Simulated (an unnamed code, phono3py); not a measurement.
# Scattering channels in BAs (F-43m), one at a time, part 2 of 5

Aim: with force constants in hand, see how mesh, solver, isotopes and boundaries change the conductivity of BAs.

Experimental results on record:
- thermal conductivity 1160 W/m/K near room temperature (given in “Boron isotope effect on the thermal conductivity of boron arsenide single crystals”, 2019, arxiv:1910.02152)
- thermal conductivity 1000 W/m/K near room temperature (given in “Thermal expansion coefficient and lattice anharmonicity of cubic boron arsenide”, 2019, arxiv:1903.01668)

phono3py 4.10.0; DFT LDA, scalar-relativistic, plane waves, PAW; PAW set soft_1; phono3py on the unnamed code's force constants.

So far, κ at 300 K (W/m/K): step 2 (relaxation-time solution) 1475; step 4 (isotopes none) 1830; step 5 (q-mesh of the transport sums 5×5×5) 2264.

## Step 6: Another q-mesh, third order supercell 3×3×3, supercell 6×6×6 (run 2)

The q-mesh of the transport sums changes, with the same scattering terms.

phono3py.yaml

```yaml
phono3py:
  version: "4.10.0"
  frequency_unit_conversion_factor: 15.633302
  symmetry_tolerance: 1.00000e-05

physical_unit:
  atomic_mass: "AMU"
  length: "angstrom"

space_group:
  type: "F-43m"
  number: 216
  Hall_symbol: "F -4 2 3"

primitive_matrix:
- [  1.000000000000000,  0.000000000000000,  0.000000000000000 ]
- [  0.000000000000000,  1.000000000000000,  0.000000000000000 ]
- [  0.000000000000000,  0.000000000000000,  1.000000000000000 ]

supercell_matrix:
- [   3,   0,   0 ]
- [   0,   3,   0 ]
- [   0,   0,   3 ]

# [primitive_cell block left out]
unit_cell:
  lattice:
  - [     0.000000000000000,     2.365830943600000,     2.365830943600000 ] # a
  - [     2.365830943600000,     0.000000000000000,     2.365830943600000 ] # b
  - [     2.365830943600000,     2.365830943600000,     0.000000000000000 ] # c
  points:
  - symbol: B # 1
    coordinates: [  0.000000000000000,  0.000000000000000,  0.000000000000000 ]
    mass: 10.810000
    reduced_to: 1
  - symbol: As # 2
    coordinates: [  0.250000000000000,  0.250000000000000,  0.250000000000000 ]
    mass: 74.921595
    reduced_to: 2

# [supercell block left out]
phonon_supercell_matrix:
- [   6,   0,   0 ]
- [   0,   6,   0 ]
- [   0,   0,   6 ]

# [phonon_primitive_cell block left out]
# [phonon_supercell block left out]
nac:
  born_effective_charge:
  - # 1 (B)
    - [ -0.539001234140878,  0.000000000000000,  0.000000000000000 ]
    - [  0.000000000000000, -0.539001234140878,  0.000000000000000 ]
    - [  0.000000000000000,  0.000000000000000, -0.539001234140878 ]
  - # 2 (As)
    - [  0.539001234140878,  0.000000000000000,  0.000000000000000 ]
    - [  0.000000000000000,  0.539001234140878,  0.000000000000000 ]
    - [  0.000000000000000,  0.000000000000000,  0.539001234140878 ]
  dielectric_constant:
    - [  9.658274412103038,  0.000000000000000,  0.000000000000000 ]
    - [  0.000000000000000,  9.658274412103037,  0.000000000000000 ]
    - [  0.000000000000000,  0.000000000000000,  9.658274412103033 ]
  unit_conversion_factor: 14.399645
```

Run with:

```console
phono3py phono3py.yaml --mesh 7 7 7 --br --isotope --ts 100 300 600
```

The log of the run:

```text
[banner, memory and clock lines left out]
Rust backend (phonors) using rayon (8 threads).
Running in phono3py.load mode.
Spglib version 2.8.0
----------------------------- General settings -----------------------------
Run mode: conductivity-RTA
HDF5 data compression filter: gzip
Crystal structure was read from "phono3py.yaml".
Supercell (dim): [3 3 3]
Phonon supercell (dim-fc2): [6 6 6]
Primitive matrix:
  [1. 0. 0.]
  [0. 1. 0.]
  [0. 0. 1.]
Spacegroup: F-43m (216)
Use -v option to watch primitive cell, unit cell, and supercell structures.
[...]
19.315   (  -4.211    0.182    0.000)    4.215
  21.552   (   1.219   -3.468    0.000)    3.676
=================== End of collection of collisions ===================
----------- Thermal conductivity (W/m-k) with tetrahedron method -----------
#  T(K)        xx         yy         zz         yz         xz         xy
  100.0    2636.245   2636.245   2636.245     -0.000      0.000      0.000
  300.0    1788.239   1788.239   1788.239     -0.000      0.000      0.000
  600.0    1065.148   1065.148   1065.148     -0.000      0.000      0.000

Thermal conductivity related properties were written into
"kappa-m777.hdf5".
Summary of calculation was written in "phono3py.yaml".
```

Wall time 2.1 s (8 threads of Arm Neoverse V1, shared host); peak memory 0.31 GiB.

W/m/K. Kappa, by row:

```csv
T (K),xx,yy,zz,yz,xz,xy
100,2636,2636,2636,0,0,0
300,1788,1788,1788,0,0,0
600,1065,1065,1065,0,0,0
```

This mesh is too coarse for the transport sums: κ at 300 K comes out at 1788 against 1475 W/(m K) in the base run.

## Step 7: Another q-mesh, third order supercell 3×3×3, supercell 6×6×6 (run 3)

The q-mesh of the transport sums changes, with the same scattering terms.

phono3py.yaml is that of step 6.

Run with:

```console
phono3py phono3py.yaml --mesh 11 11 11 --br --isotope --ts 100 300 600
```

The log of the run:

```text
[banner, memory and clock lines left out]
Rust backend (phonors) using rayon (8 threads).
Running in phono3py.load mode.
Spglib version 2.8.0
----------------------------- General settings -----------------------------
Run mode: conductivity-RTA
HDF5 data compression filter: gzip
Crystal structure was read from "phono3py.yaml".
Supercell (dim): [3 3 3]
Phonon supercell (dim-fc2): [6 6 6]
Primitive matrix:
  [1. 0. 0.]
  [0. 1. 0.]
  [0. 0. 1.]
Spacegroup: F-43m (216)
Use -v option to watch primitive cell, unit cell, and supercell structures.
[...]
19.278   (  -2.691    0.142    0.000)    2.694
  21.549   (   0.942   -2.146    0.000)    2.343
=================== End of collection of collisions ===================
----------- Thermal conductivity (W/m-k) with tetrahedron method -----------
#  T(K)        xx         yy         zz         yz         xz         xy
  100.0    2717.939   2717.939   2717.939     -0.000      0.000      0.000
  300.0    1579.994   1579.994   1579.994     -0.000      0.000      0.000
  600.0     907.003    907.003    907.003     -0.000      0.000      0.000

Thermal conductivity related properties were written into
"kappa-m111111.hdf5".
Summary of calculation was written in "phono3py.yaml".
```

Wall time 3.2 s (8 threads); peak memory 0.31 GiB; 10 s of CPU time.

κ at 300 K goes from 1475 in the base run to 1580 W/(m K).

## Step 8: Another q-mesh, third order supercell 3×3×3, supercell 6×6×6 (run 4)

The q-mesh of the transport sums changes, with the same scattering terms.

phono3py.yaml is that of step 7.

Run with:

```console
phono3py phono3py.yaml --mesh 15 15 15 --br --isotope --ts 100 300 600
```

The log of the run:

```text
[banner, memory and clock lines left out]
Rust backend (phonors) using rayon (8 threads).
Running in phono3py.load mode.
Spglib version 2.8.0
----------------------------- General settings -----------------------------
Run mode: conductivity-RTA
HDF5 data compression filter: gzip
Crystal structure was read from "phono3py.yaml".
Supercell (dim): [3 3 3]
Phonon supercell (dim-fc2): [6 6 6]
Primitive matrix:
  [1. 0. 0.]
  [0. 1. 0.]
  [0. 0. 1.]
Spacegroup: F-43m (216)
Use -v option to watch primitive cell, unit cell, and supercell structures.
[...]
19.267   (  -1.969    0.123    0.000)    1.973
  21.548   (   0.761   -1.524    0.000)    1.704
=================== End of collection of collisions ===================
----------- Thermal conductivity (W/m-k) with tetrahedron method -----------
#  T(K)        xx         yy         zz         yz         xz         xy
  100.0    2782.128   2782.128   2782.128     -0.000      0.000      0.000
  300.0    1507.191   1507.191   1507.191     -0.000      0.000      0.000
  600.0     850.665    850.665    850.665     -0.000      0.000      0.000

Thermal conductivity related properties were written into
"kappa-m151515.hdf5".
Summary of calculation was written in "phono3py.yaml".
```

Elapsed: 8.8 s, on 8 threads; peak memory 0.31 GiB.

κ at 300 K goes from 1475 in the base run to 1507 W/(m K).

## Step 9: Another q-mesh, third order supercell 3×3×3, supercell 6×6×6 (run 5)

The q-mesh of the transport sums changes, with the same scattering terms.

phono3py.yaml is that of step 8.

Run with:

```console
phono3py phono3py.yaml --mesh 21 21 21 --br --isotope --ts 100 300 600
```

The log of the run:

```text
[banner, memory and clock lines left out]
Rust backend (phonors) using rayon (8 threads).
Running in phono3py.load mode.
Spglib version 2.8.0
----------------------------- General settings -----------------------------
Run mode: conductivity-RTA
HDF5 data compression filter: gzip
Crystal structure was read from "phono3py.yaml".
Supercell (dim): [3 3 3]
Phonon supercell (dim-fc2): [6 6 6]
Primitive matrix:
  [1. 0. 0.]
  [0. 1. 0.]
  [0. 0. 1.]
Spacegroup: F-43m (216)
Use -v option to watch primitive cell, unit cell, and supercell structures.
[...]
19.260   (   0.000    0.101   -1.397)    1.401
  21.548   (   0.000   -0.916    0.726)    1.168
=================== End of collection of collisions ===================
----------- Thermal conductivity (W/m-k) with tetrahedron method -----------
#  T(K)        xx         yy         zz         yz         xz         xy
  100.0    2819.299   2819.299   2819.299     -0.000      0.000      0.000
  300.0    1479.238   1479.238   1479.238     -0.000      0.000      0.000
  600.0     828.175    828.175    828.175     -0.000      0.000      0.000

Thermal conductivity related properties were written into
"kappa-m212121.hdf5".
Summary of calculation was written in "phono3py.yaml".
```

The job ended after 48 s (8 threads; peak memory 0.31 GiB; 5.7 min of CPU time).

κ at 300 K goes from 1475 in the base run to 1479 W/(m K).

## Step 10: Another q-mesh, third order supercell 3×3×3, supercell 6×6×6 (run 6)

The q-mesh of the transport sums changes, with the same scattering terms.

phono3py.yaml is that of step 9.

Run with:

```console
phono3py phono3py.yaml --mesh 27 27 27 --br --isotope --ts 100 300 600
```

The log of the run:

```text
[banner, memory and clock lines left out]
Rust backend (phonors) using rayon (8 threads).
Running in phono3py.load mode.
Spglib version 2.8.0
----------------------------- General settings -----------------------------
Run mode: conductivity-RTA
HDF5 data compression filter: gzip
Crystal structure was read from "phono3py.yaml".
Supercell (dim): [3 3 3]
Phonon supercell (dim-fc2): [6 6 6]
Primitive matrix:
  [1. 0. 0.]
  [0. 1. 0.]
  [0. 0. 1.]
Spacegroup: F-43m (216)
Use -v option to watch primitive cell, unit cell, and supercell structures.
[...]
19.257   (  -1.092    0.078    0.000)    1.094
  21.549   (   0.471   -0.808    0.000)    0.935
=================== End of collection of collisions ===================
----------- Thermal conductivity (W/m-k) with tetrahedron method -----------
#  T(K)        xx         yy         zz         yz         xz         xy
  100.0    2865.754   2865.754   2865.754     -0.000      0.000      0.000
  300.0    1471.441   1471.441   1471.441     -0.000      0.000      0.000
  600.0     820.779    820.779    820.779     -0.000      0.000      0.000

Thermal conductivity related properties were written into
"kappa-m272727.hdf5".
Summary of calculation was written in "phono3py.yaml".
```

The job ended after 3.3 min (8 threads; peak memory 0.31 GiB; 24 min of CPU time).

κ at 300 K goes from 1475 in the base run to 1471 W/(m K).

## Step 11: Mesh convergence

This step: DFT LDA, scalar-relativistic, plane waves, PAW; PAW set soft_1 (phono3py 4.10.0).

Series, by row:

```
mesh points along each axis  kappa at 100 K (W/m/K)  kappa at 300 K (W/m/K)  kappa at 600 K (W/m/K)  seconds
                          5                    2409                    2264                    1522     2.04
                          7                    2636                    1788                    1065     2.15
                         11                    2718                    1580                     907     3.25
                         15                    2782                    1507                   850.7     8.78
                         21                    2819                    1479                   828.2    47.52
                         27                    2866                    1471                   820.8    196.8
```

## Step 12: Boundary scattering, third order supercell 3×3×3, supercell 6×6×6

A boundary term v/L is added to each rate, a simple model of grains or a thin sample.

This step: DFT LDA, scalar-relativistic, plane waves, PAW; PAW set soft_1; phono3py on the unnamed code's force constants (phono3py 4.10.0).

phono3py.yaml is that of step 10.

Run with:

```console
phono3py phono3py.yaml --mesh 23 23 23 --br --isotope --boundary-mfp 1 --ts 100 150 200 300 400 500 600 800
```

The log of the run:

```text
[banner, memory and clock lines left out]
Rust backend (phonors) using rayon (8 threads).
Running in phono3py.load mode.
Spglib version 2.8.0
----------------------------- General settings -----------------------------
Run mode: conductivity-RTA
HDF5 data compression filter: gzip
Crystal structure was read from "phono3py.yaml".
Supercell (dim): [3 3 3]
Phonon supercell (dim-fc2): [6 6 6]
Primitive matrix:
  [1. 0. 0.]
  [0. 1. 0.]
  [0. 0. 1.]
Spacegroup: F-43m (216)
Use -v option to watch primitive cell, unit cell, and supercell structures.
NAC parameters were read from "phono3py.yaml".
fc3 was read from "fc3.hdf5".
fc2 was read from "fc2.hdf5".
----------------------------- Force constants ------------------------------
Max drift of fc3: 0.00000000 (zzz) 0.00000000 (zzz) 0.00000000 (zzz)
Max drift of fc2: 0.00000000 (yy) 0.00000000 (yy)
--------------------------- Calculation settings ---------------------------
Non-analytical term correction (NAC): True
NAC unit conversion factor:  14.39964
BZ integration: Tetrahedron-method
Temperature:  100.0  150.0  200.0  300.0  400.0 ... 800.0
Cutoff frequency: 0.01
Mesh sampling: [ 23 23 23 ]
Generating grid system ... [ 23 23 23 ]
fc3-r2q-transformation over three atoms: True
--------------------------- Phonon calculations ----------------------------
  PRB 50, 13035(R) (1994), PRB 55, 10355 (1997)
  G-cutoff distance: 1.39, Number of G-points: 307, Lambda: 0.45
Running harmonic phonon calculations...
-------------------- Lattice thermal conductivity (RTA) --------------------
Running heat capacity calculations...
Running velocity calculations...
Running isotope scattering calculations with tetrahedron method...
======================= Grid point 0 (1/364) =======================
q-point: ( 0.00  0.00  0.00)
Boundary mean free path (micrometer): 1.00000
Mass variance parameters: 1.35e-03 0.00e+00
Number of triplets: 364
Frequency     group velocity (x, y, z)     |gv|
   0.000   (   0.000    0.000    0.000)    0.000
   0.000   (   0.000    0.000    0.000)    0.000
   0.000   (   0.000    0.000    0.000)    0.000
  21.045   (  -0.000    0.000   -0.000)    0.000
  21.045   (   0.000   -0.000   -0.000)    0.000
  21.045   (  -0.000    0.000    0.000)    0.000
======================= Grid point 1 (2/364) =======================
q-point: ( 0.04  0.00  0.00)
Boundary mean free path (micrometer): 1.00000
Mass variance parameters: 1.35e-03 0.00e+00
Number of triplets: 1156
Frequency     group velocity (x, y, z)     |gv|
   0.739   ( -26.401   26.401   26.401)   45.728
   0.739   ( -26.401   26.401   26.401)   45.728
   1.287   ( -46.447   46.447   46.447)   80.448
  21.019   (   1.859   -1.859   -1.859)    3.220
  21.019   (   1.859   -1.859   -1.859)    3.220
  21.184   (  -0.865    0.865    0.865)    1.499
[361 grid points left out]
======================= Grid point 2943 (364/364) =======================
q-point: (-0.26  0.48  0.22)
Boundary mean free path (micrometer): 1.00000
Mass variance parameters: 1.35e-03 0.00e+00
Number of triplets: 3180
Frequency     group velocity (x, y, z)     |gv|
   6.748   (   8.710    3.247   -0.000)    9.296
   7.751   (  -2.887   17.730   -0.000)   17.964
   8.039   (   0.968  -18.646    0.000)   18.671
  18.899   (  -2.221   -1.107    0.000)    2.482
  19.259   (  -1.282    0.090    0.000)    1.285
  21.549   (   0.540   -0.958    0.000)    1.100
=================== End of collection of collisions ===================
----------- Thermal conductivity (W/m-k) with tetrahedron method -----------
#  T(K)        xx         yy         zz         yz         xz         xy
  100.0     533.441    533.441    533.441     -0.000      0.000      0.000
  150.0     642.042    642.042    642.042     -0.000      0.000      0.000
  200.0     653.132    653.132    653.132     -0.000      0.000      0.000
  300.0     605.407    605.407    605.407     -0.000      0.000      0.000
  400.0     547.637    547.637    547.637     -0.000      0.000      0.000
  500.0     497.000    497.000    497.000     -0.000      0.000      0.000
  600.0     454.314    454.314    454.314     -0.000      0.000      0.000
  800.0     387.610    387.610    387.610     -0.000      0.000      0.000

Thermal conductivity related properties were written into
"kappa-m232323.hdf5".
Summary of calculation was written in "phono3py.yaml".
```

The job ended after 78 s (8 threads; peak memory 0.31 GiB; 9.5 min of CPU time).

This step gave:

- κ at 300 K: 605.4 W/m/K
- κ xx, yy, zz at 300 K: 605.4, 605.4, 605.4 W/m/K

W/m/K. Kappa, by row:

```csv
T (K),xx,yy,zz,yz,xz,xy
100,533.4,533.4,533.4,0,0,0
150,642,642,642,0,0,0
200,653.1,653.1,653.1,0,0,0
300,605.4,605.4,605.4,0,0,0
400,547.6,547.6,547.6,0,0,0
500,497,497,497,0,0,0
600,454.3,454.3,454.3,0,0,0
800,387.6,387.6,387.6,0,0,0
```

κ at 300 K goes from 1475 in the base run to 605 W/(m K).

## Step 13: Boundary scattering, third order supercell 3×3×3, supercell 6×6×6 (run 2)

A boundary term v/L is added to each rate, a simple model of grains or a thin sample.

phono3py.yaml is that of step 12.

Run with:

```console
phono3py phono3py.yaml --mesh 23 23 23 --br --isotope --boundary-mfp 100 --ts 100 150 200 300 400 500 600 800
```

The log of the run:

```text
[banner, memory and clock lines left out]
Rust backend (phonors) using rayon (8 threads).
Running in phono3py.load mode.
Spglib version 2.8.0
----------------------------- General settings -----------------------------
Run mode: conductivity-RTA
HDF5 data compression filter: gzip
Crystal structure was read from "phono3py.yaml".
Supercell (dim): [3 3 3]
Phonon supercell (dim-fc2): [6 6 6]
Primitive matrix:
  [1. 0. 0.]
  [0. 1. 0.]
  [0. 0. 1.]
Spacegroup: F-43m (216)
Use -v option to watch primitive cell, unit cell, and supercell structures.
[...]
----------- Thermal conductivity (W/m-k) with tetrahedron method -----------
#  T(K)        xx         yy         zz         yz         xz         xy
  100.0    2593.146   2593.146   2593.146     -0.000      0.000      0.000
  150.0    2248.998   2248.998   2248.998     -0.000      0.000      0.000
  200.0    1917.978   1917.978   1917.978     -0.000      0.000      0.000
[...]
600.0     816.582    816.582    816.582     -0.000      0.000      0.000
  800.0     630.964    630.964    630.964     -0.000      0.000      0.000

Thermal conductivity related properties were written into
"kappa-m232323.hdf5".
Summary of calculation was written in "phono3py.yaml".
```

Wall time 79 s (8 threads); peak memory 0.31 GiB.

Numbers from this step:

* κ at 300 K: 1448 W/m/K
* κ xx, yy, zz at 300 K: 1448, 1448, 1448 W/m/K

κ at 300 K goes from 1475 in the base run to 1448 W/(m K).

(Part 2 of 5 ends here.)

[Logs are printed without paths, hosts, clocks, repeated set-up lines and the standing remarks that a program may print on its own settings, such as how far it seeks lower states.]

[Hosts, paths, dates, database ids (printed as entryN), source tags and the programs' standing remarks are cut or masked in the printed files.]

[A step with changed settings may run another functional than the one named; its input shows which.]

[Pressures of single members of a volume series are the stress at the run's cutoff; with an incomplete basis they can lie off −dE/dV of the same runs, and they are not shown converged.]
